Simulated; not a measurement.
Entries from a set of simulations; values are calculated unless marked as measured.

### ZnAg2SnS4: unfolded bands

It takes space group I-42m (No. 121, tetragonal). Conventional cell: a = 5.578 Å, b = 5.578 Å, c = 12.166 Å, α = 90.00°, β = 90.00°, γ = 90.00°. Nearest to Sn lie 4 S at 2.46 Å. Nearest to Ag lie 4 S at 2.56 Å. Nearest to Zn lie 4 S at 2.39 Å. Nearest to S lie 1 Zn at 2.39 Å and 1 Sn at 2.46 Å and 2 Ag at 2.56 Å. Farther neighbours and most contacts between anions are not listed.

```xyz
8
Lattice="-2.7889 2.7889 6.0832 2.7889 -2.7889 6.0832 2.7889 2.7889 -6.0832" Properties=species:S:1:pos:R:3 pbc="T T T"
Sn    0.0000    0.0000    6.0832
Ag    2.7889    0.0000    3.0416
Ag    0.0000    2.7889    3.0416
Zn    0.0000    0.0000    0.0000
S     1.4239    1.4239    7.4921
S     1.3650    1.3650    1.4089
S     1.4239   -1.4239    4.6743
S    -1.4239    1.4239    4.6743
```

```
method                                                                                                  : DFT, LDA, plane-wave PAW, default files, scalar-relativistic
program                                                                                                 : unnamed code
settings of one run                                                                                     : cutoff 420 eV, 6×6×6 k-mesh, Fermi-Dirac occupations, smearing width 0.02 eV, photon energies (21.2, 40.8, 1486.7, 5950, 8047.8) eV, gaussian fwhm 0.6 eV, lorentzian fwhm at zero 0.1 eV, lorentzian slope 0.05 eV per eV, sample temperature 300 K, light linear, emission gaussian fwhm 0.5 eV, DOS k mesh 10×10×10, DOS method tetrahedron, spectral half width 0.08 eV, supercell matrix ([2, 0, -1], [0, 2, -1], [-1, -1, 2]), paw
cost                                                                                                    : 2 runs, 38 s in all on 4 threads of AMD EPYC 9R14 (Zen 4), shared host (the runs of this entry)
notes                                                                                                   : At 1486.7 eV the valence spectrum has its highest listed peaks within 13 eV at 3.0 eV (Ag 4d), 3.8 eV (Ag 4d), 6.7 eV (Zn 3d) and 12.5 eV (S 3s), and the deeper Sn 4d line at 21.8 eV is higher still (without the spin–orbit splitting that a measurement shows). The run has no spin polarisation and ends without a clear gap; a semilocal functional can close a small gap by letting bands overlap. Spin–orbit coupling is left out, which matters for the heavy atoms here.
least gap of the main run, on its meshes and path                                                       : under 0.05 eV or none
weight of the stored levels near the edges (6 eV each way at most) held by levels of under half a state : 63 %, in 21.7 levels a point
strongest listed peak within 13 eV of the zero, at 1486.7 eV                                            : 3.8 eV binding, mostly Ag 4d
strongest listed peak within 13 eV of the zero, at 21.2 eV                                              : 3.9 eV binding, mostly S 3p
Ag 4d centre of the filled part                                                                         : -3.09 eV (9.9 states an atom)
```

In ZnAg2SnS4, 7 % of the unfolded weight of the stored levels near the edges (6 eV each way at most) lies in levels of weight 0.8 or more, which follow one band of the small cell, and 63 % in levels under 0.5; close or degenerate levels can share a band's weight without a visible splitting, and the cell has no clear gap on its mesh. At 21.2 eV the valence spectrum has its highest listed peaks within 10.8 eV at 0.7 eV (S 3p), 1.8 eV (S 3p) and 3.9 eV (S 3p).

[Logs are printed without paths, hosts, clocks, repeated set-up lines and the standing remarks that a program may print on its own settings, such as how far it seeks lower states.]

[Hosts, paths, dates, database ids (printed as entryN), source tags and the programs' standing remarks are cut or masked in the printed files.]

[Maps of the electrostatic potential energy from the program leave out the sawtooth potential of an applied field or a dipole correction, so their vacuum need not be flat; work functions include it.]
